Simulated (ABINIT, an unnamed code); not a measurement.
# Rb (Im-3m): phonons and their coupling to the electrons, part 2 of 7

Aim: phonons of metallic Rb (Im-3m) and how strongly they couple to the electrons.

ABINIT 10.8.3; DFT PBE, scalar-relativistic, plane waves, PseudoDojo norm-conserving pseudopotentials.

So far. Step 3 (Relaxation): The volume changes by +3.9 % in this run and stands +3.9 % from the first cell. Step 4 (Self-consistent run for the response): The cell stands at -0.23 GPa: the relaxation ran with a smoothed and higher cutoff and on another k mesh. The relaxed cell has a = 5.677 Å (conventional setting).

The database entry behind the starting cell lists a temperature near 78 K, so it need not match the best structure at ambient conditions.

## (5) Zone-centre response

At q = 0 one unit cell holds all displacements. The response is solved for single atoms along the cell's directions, and symmetry skips those that follow from others. The crystal is treated as a metal, which screens a static field, so no field response is asked.

Input file dfpt_gamma.abi:

```

# common to the responses
getwfk_filepath "gso_WFK"
kptopt 2
nqpt 1
qpt 0.0 0.0 0.0
asr 0
chneut 0

# displacements
rfphon 1
rfatpol 1 1
rfdir 1 1 1
tolvrs 1.0d-10
prtwf 0
prtpot 1

# basis, mesh and filling
ecut 20.0
ngkpt 12 12 12
nshiftk 1
shiftk 0.0 0.0 0.0
istwfk *1
occopt 7
tsmear 0.01
nband 10
nstep 100
diemac 1000000.0
prtebands 0
prtgsr 0

# cell and atoms
acell 3*1.0 Angstrom
rprim 
    -2.838323223 2.838323223 2.838323223
    2.838323223 -2.838323223 2.838323223
    2.838323223 2.838323223 -2.838323223
ntypat 1
znucl 37
natom 1
typat 1
xred 
    0.0 0.0 0.0
pp_dirpath "./pseudo"
pseudos "Rb.upf"
```

On the command line:

```bash
OMP_NUM_THREADS=1 mpirun -n 16 abinit dfpt_gamma.abi > dfpt_gamma.log
```

Numbers of over 12 decimals in the logs are rounded to 6 here.

dfpt_gamma.abo, the main output file:

```text
[banners, grids, parts of the stress and lines that vanish by symmetry left out]
- input  file    -> dfpt_gamma.abi
- output file    -> dfpt_gamma.abo
- root for input  files -> dfpt_gammai
- root for output files -> dfpt_gammao

 Symmetries : space group Im -3 m (#229); Bravais cI (body-center cubic)
================================================================================
 Values of the parameters that define the memory need of the present run (RF).
     intxc =       0      iscf =       7    lmnmax =       7     lnmax =       7
     mgfft =      40  mpssoang =       4    mqgrid =    3001     natom =       1
  nloc_mem =       1    nspden =       1   nspinor =       1    nsppol =       1
      nsym =      48    n1xccc =    2501    ntypat =       1    occopt =       7
   xclevel =       2
-    mband =          10        mffmem =           1         mkmem =          55
-   mkqmem =          55        mk1mem =          55           mpw =        2659
      nfft =       64000          nkpt =         868
- my_mband =          10
================================================================================
================================================================================

--------------------------------------------------------------------------------
------------- Echo of variables that govern the present computation ------------
--------------------------------------------------------------------------------
-
- outvars: echo of selected default values
-   iomode0 =  0 , fftalg0 =312 , wfoptalg0 =  0
-
- outvars: echo of global parameters not present in the input file
-  max_nthreads =    1
-
 -outvars: echo values of preprocessed input variables --------
            acell      1.8897261259E+00  1.8897261259E+00  1.8897261259E+00 Bohr
              amu      8.54678000E+01
              asr           0
           chneut           0
             ecut      2.00000000E+01 Hartree
-          fftalg         312
           istwfk        1    0    0    0    0    0    1    0    0    0
                         0    0    0    0    0    0    0    0    0    0
                         0    0    0    0    0    0    0    0    0    0
                         0    0    0    0    0    0    0    0    0    0
                         0    0    0    0    0    0    0    0    0    0
                       outvar_i_n : Printing only first  50 k-points.
              ixc     -101130
              kpt      0.00000000E+00  0.00000000E+00  0.00000000E+00
                       8.33333333E-02  0.00000000E+00  0.00000000E+00
                       1.66666667E-01  0.00000000E+00  0.00000000E+00
                       2.50000000E-01  0.00000000E+00  0.00000000E+00
                       [...]
                       outvar_i_n : Printing only first  50 k-points.
           kptopt           2
         kptrlatt       12    0    0      0   12    0      0    0   12
          kptrlen      1.11481446E+02
P           mkmem          55
P          mkqmem          55
P          mk1mem          55
            natom           1
            nband          10
           nbdbuf           2
            ngfft          40      40      40
             nkpt         868
             nqpt           1
            nstep         100
             nsym          48
           ntypat           1
              occ      2.000000  2.000000  2.000000  2.000000  1.000000  0.000000
                       0.000000  0.000000  0.000000  0.000000
                       2.000000  2.000000  2.000000  2.000000  1.000000  0.000000
                       0.000000  0.000000  0.000000  0.000000
                       [...]
                       prtocc : prtvol=0, do not print more k-points.
           occopt           7
        optdriver           1
        prtebands           0
           prtgsr           0
           prtpot           1
            prtwf           0
           rfphon           1
            rprim     -2.8383232230E+00  2.8383232230E+00  2.8383232230E+00
                       2.8383232230E+00 -2.8383232230E+00  2.8383232230E+00
                       2.8383232230E+00  2.8383232230E+00 -2.8383232230E+00
          spgroup         229
           symrel      1  0  0   0  1  0   0  0  1      -1  0  0   0 -1  0   0  0 -1
                      -1 -1 -1   0  0  1   0  1  0       1  1  1   0  0 -1   0 -1  0
                       0  1  0   1  0  0  -1 -1 -1       0 -1  0  -1  0  0   1  1  1
                       0  0  1  -1 -1 -1   1  0  0       0  0 -1   1  1  1  -1  0  0
                       [...]
           tolvrs      1.00000000E-10
            typat      1
              wtk        0.00058    0.00116    0.00116    0.00116    0.00116    0.00116
                         0.00058    0.00116    0.00116    0.00116    0.00116    0.00116
                         0.00116    0.00116    0.00116    0.00116    0.00116    0.00116
                         0.00116    0.00116    0.00116    0.00116    0.00116    0.00116
                       [...]
                       outvars : Printing only first  50 k-points.
            znucl       37.00000

================================================================================

 chkinp: Checking input parameters for consistency.

================================================================================
== DATASET  1 ==================================================================
-   mpi_nproc: 16, omp_nthreads: 1 (-1 if OMP is not activated)

--- !DatasetInfo
iteration_state: {dtset: 1, }
dimensions: {natom: 1, nkpt: 868, mband: 10, nsppol: 1, nspinor: 1, nspden: 1, mpw: 2659, }
cutoff_energies: {ecut:  20.0, pawecutdg:  -1.0, }
electrons: {nelect:   9.00000000E+00, charge:   0.00000000E+00, occopt:   7.00000000E+00, tsmear:   1.00000000E-02, }
meta: {optdriver: 1, rfphon: 1, }
...

 mkfilename: getwfk from: gso_WFK

 Real(R)+Recip(G) space primitive vectors, cartesian coordinates (Bohr,Bohr^-1):
 R(1)= -5.3636535  5.3636535  5.3636535  G(1)=  0.0000000  0.0932200  0.0932200
 R(2)=  5.3636535 -5.3636535  5.3636535  G(2)=  0.0932200  0.0000000  0.0932200
 R(3)=  5.3636535  5.3636535 -5.3636535  G(3)=  0.0932200  0.0932200  0.0000000
 Unit cell volume ucvol=  6.1722306E+02 bohr^3
 Angles (23,13,12)=  1.09471221E+02  1.09471221E+02  1.09471221E+02 degrees
 setup1 : take into account q-point for computing boxcut.

 getcut: wavevector=  0.0000  0.0000  0.0000  ngfft=  40  40  40
         ecut(hartree)=     20.000   => boxcut(ratio)=   2.14008

--- Pseudopotential description ------------------------------------------------
- pspini: atom type   1  psp file is ./pseudo/Rb.upf

   3.05146072E+02                                ecore*ucvol(ha*bohr**3)
--------------------------------------------------------------------------------

 ==>  initialize data related to q vector <==

 The list of irreducible perturbations for this q vector is:
    1)    idir= 1    ipert=   1

================================================================================

 The perturbation idir=   2  ipert=   1 is
 symmetric of a previously calculated perturbation.
 So, its SCF calculation is not needed.

 The perturbation idir=   3  ipert=   1 is
 symmetric of a previously calculated perturbation.
 So, its SCF calculation is not needed.

--------------------------------------------------------------------------------
 Perturbation wavevector (in red.coord.)   0.000000  0.000000  0.000000
 Perturbation : displacement of atom   1   along direction   1
 Found     6 symmetries that leave the perturbation invariant.
 symkpt : the number of k-points, thanks to the symmetries,
 is reduced to   189 .

--------------------------------------------------------------------------------

--------------------------------------------------------------------------------

 dfpt_looppert : total number of electrons, from k and k+q
  fully or partially occupied states are    9.000000E+00 and    9.000000E+00.
 Initialisation of the first-order wave-functions :
  ireadwf=   0

--- !BeginCycle
iteration_state: {dtset: 1, }
solver: {iscf: 7, nstep: 100, nline: 4, wfoptalg: 0, }
tolerances: {tolvrs: 1.00E-10, }
...

     iter   2DEtotal(Ha)        deltaE(Ha) residm    vres2
-ETOT  1  0.948116     -1.588E+03 4.727E+00 1.265E+03
 ETOT  2  4.45602003626675E-02 -9.036E-01 2.848E-02 7.747E+01
 ETOT  3  2.60540911952489E-03 -4.195E-02 3.183E-04 3.558E+00
 ETOT  4  3.59502067141193E-04 -2.246E-03 2.414E-05 6.460E-01
 ETOT  5  2.72125459815697E-04 -8.738E-05 4.440E-06 6.148E-02
 ETOT  6  2.63611941392128E-04 -8.514E-06 1.008E-06 5.416E-04
 ETOT  7  2.63535056802766E-04 -7.688E-08 1.170E-08 1.572E-05
 ETOT  8  2.63533821481587E-04 -1.235E-09 7.774E-10 7.262E-07
 ETOT  9  2.63533695743945E-04 -1.257E-10 9.426E-12 4.455E-09
 ETOT 10  2.63533690059603E-04 -5.684E-12 1.860E-12 3.867E-11

 At SCF step   10       vres2   =  3.87E-11 < tolvrs=  1.00E-10 =>converged.
================================================================================

 ----iterations are completed or convergence reached----

 Mean square residual over all n,k,spin=   88.973E-16; max=  18.600E-13

 Thirteen components of 2nd-order total energy (hartree) are
 1,2,3: 0th-order hamiltonian combined with 1st-order wavefunctions
     kin0=   1.13963717E+03 eigvalue=   2.42400578E+02  local=  -6.34465889E+02
 4,5,6: 1st-order hamiltonian combined with 1st and 0th-order wfs
 loc psp =  -1.26164898E+03  Hartree=   4.47120792E+02     xc=  -1.31055966E+02
 note that "loc psp" includes a xc core correction that could be resolved
 7,8,9: eventually, occupation + non-local contributions
    edocc=   1.06869246E+02     enl0=   4.17959241E+02   enl1=  -1.91528137E+03
 1-9 gives the relaxation energy (to be shifted if some occ is /=2.0)
   erelax=  -1.58846518E+03
 10,11,12 Non-relaxation  contributions : frozen-wavefunctions and Ewald
 fr.local=   6.62145411E+02 fr.nonlo=   9.57640692E+02  Ewald=   0.00000000E+00
 13,14 Frozen wf xc core corrections (1) and (2)
 frxc 1  =  -2.33351865E+02  frxc 2 =   2.02031202E+02
 Resulting in :
 2DEtotal=    0.2635336896E-03 Ha. Also 2DEtotal=    0.717111701667E-02 eV
    (2DErelax=   -1.5884651760E+03 Ha. 2DEnonrelax=    1.5884654395E+03 Ha)
    (  non-var. 2DEtotal :    2.6431776953E-04 Ha)

================================================================================

 ---- first-order wavefunction calculations are completed ----

 ==> Compute Derivative Database <==

  2nd-order matrix (non-cartesian coordinates, masses not included,
   asr not included )
     j1       j2             matrix element
  dir pert dir pert     real part     imaginary part

   1    1   1    1         0.0002643130         0.0000000000
   1    1   2    1        -0.0000881043         0.0000000000
   1    1   3    1        -0.0000881043         0.0000000000
   1    1   2    3         0.0000000000         0.0000000000
   1    1   3    3         0.0000000000         0.0000000000

   2    1   1    1        -0.0000881043         0.0000000000
   2    1   2    1         0.0002643130         0.0000000000
   2    1   3    1        -0.0000881043         0.0000000000
   2    1   1    3         0.0000000000         0.0000000000
   2    1   3    3         0.0000000000         0.0000000000

   3    1   1    1        -0.0000881043         0.0000000000
   3    1   2    1        -0.0000881043         0.0000000000
   3    1   3    1         0.0002643130         0.0000000000
   3    1   1    3         0.0000000000         0.0000000000
   3    1   2    3         0.0000000000         0.0000000000

   1    3   2    1         0.0000000000         0.0000000000
   1    3   3    1         0.0000000000         0.0000000000

   2    3   1    1         0.0000000000         0.0000000000
   2    3   3    1         0.0000000000         0.0000000000

   3    3   1    1         0.0000000000         0.0000000000
   3    3   2    1         0.0000000000         0.0000000000

  Dynamical matrix, in cartesian coordinates,
   if specified in the inputs, asr has been imposed
     j1       j2             matrix element
  dir pert dir pert     real part    imaginary part

   1    1   1    1         0.0000030625         0.0000000000
   1    1   2    1        -0.0000000000         0.0000000000
   1    1   3    1        -0.0000000000         0.0000000000

   2    1   1    1        -0.0000000000         0.0000000000
   2    1   2    1         0.0000030625         0.0000000000
   2    1   3    1        -0.0000000000         0.0000000000

   3    1   1    1        -0.0000000000         0.0000000000
   3    1   2    1        -0.0000000000         0.0000000000
   3    1   3    1         0.0000030625         0.0000000000

  Phonon wavevector (reduced coordinates) :  0.00000  0.00000  0.00000
 Phonon energies in Hartree :
   4.433601E-06  4.433601E-06  4.433602E-06
 Phonon frequencies in cm-1    :
-  9.730630E-01  9.730630E-01  9.730631E-01

== END DATASET(S) ==============================================================
================================================================================

 -outvars: echo values of variables after computation
            acell      1.8897261259E+00  1.8897261259E+00  1.8897261259E+00 Bohr
           etotal      2.6353369006E-04
            fcart      0.0000000000E+00  0.0000000000E+00  0.0000000000E+00
           strten      0.0000000000E+00  0.0000000000E+00  0.0000000000E+00
================================================================================
```

With one atom there are acoustic modes alone, which should vanish; they come out at 0.97 cm⁻¹ in size, the error that the sum rule removes later.

(Part 2 of 7 ends here.)

[Host names and launcher messages were left out of these logs when they were recorded.]

[Logs are printed without paths, hosts, clocks, repeated set-up lines and the standing remarks that a program may print on its own settings, such as how far it seeks lower states.]

[Hosts, paths, dates, database ids (printed as entryN), source tags and the programs' standing remarks are cut or masked in the printed files.]
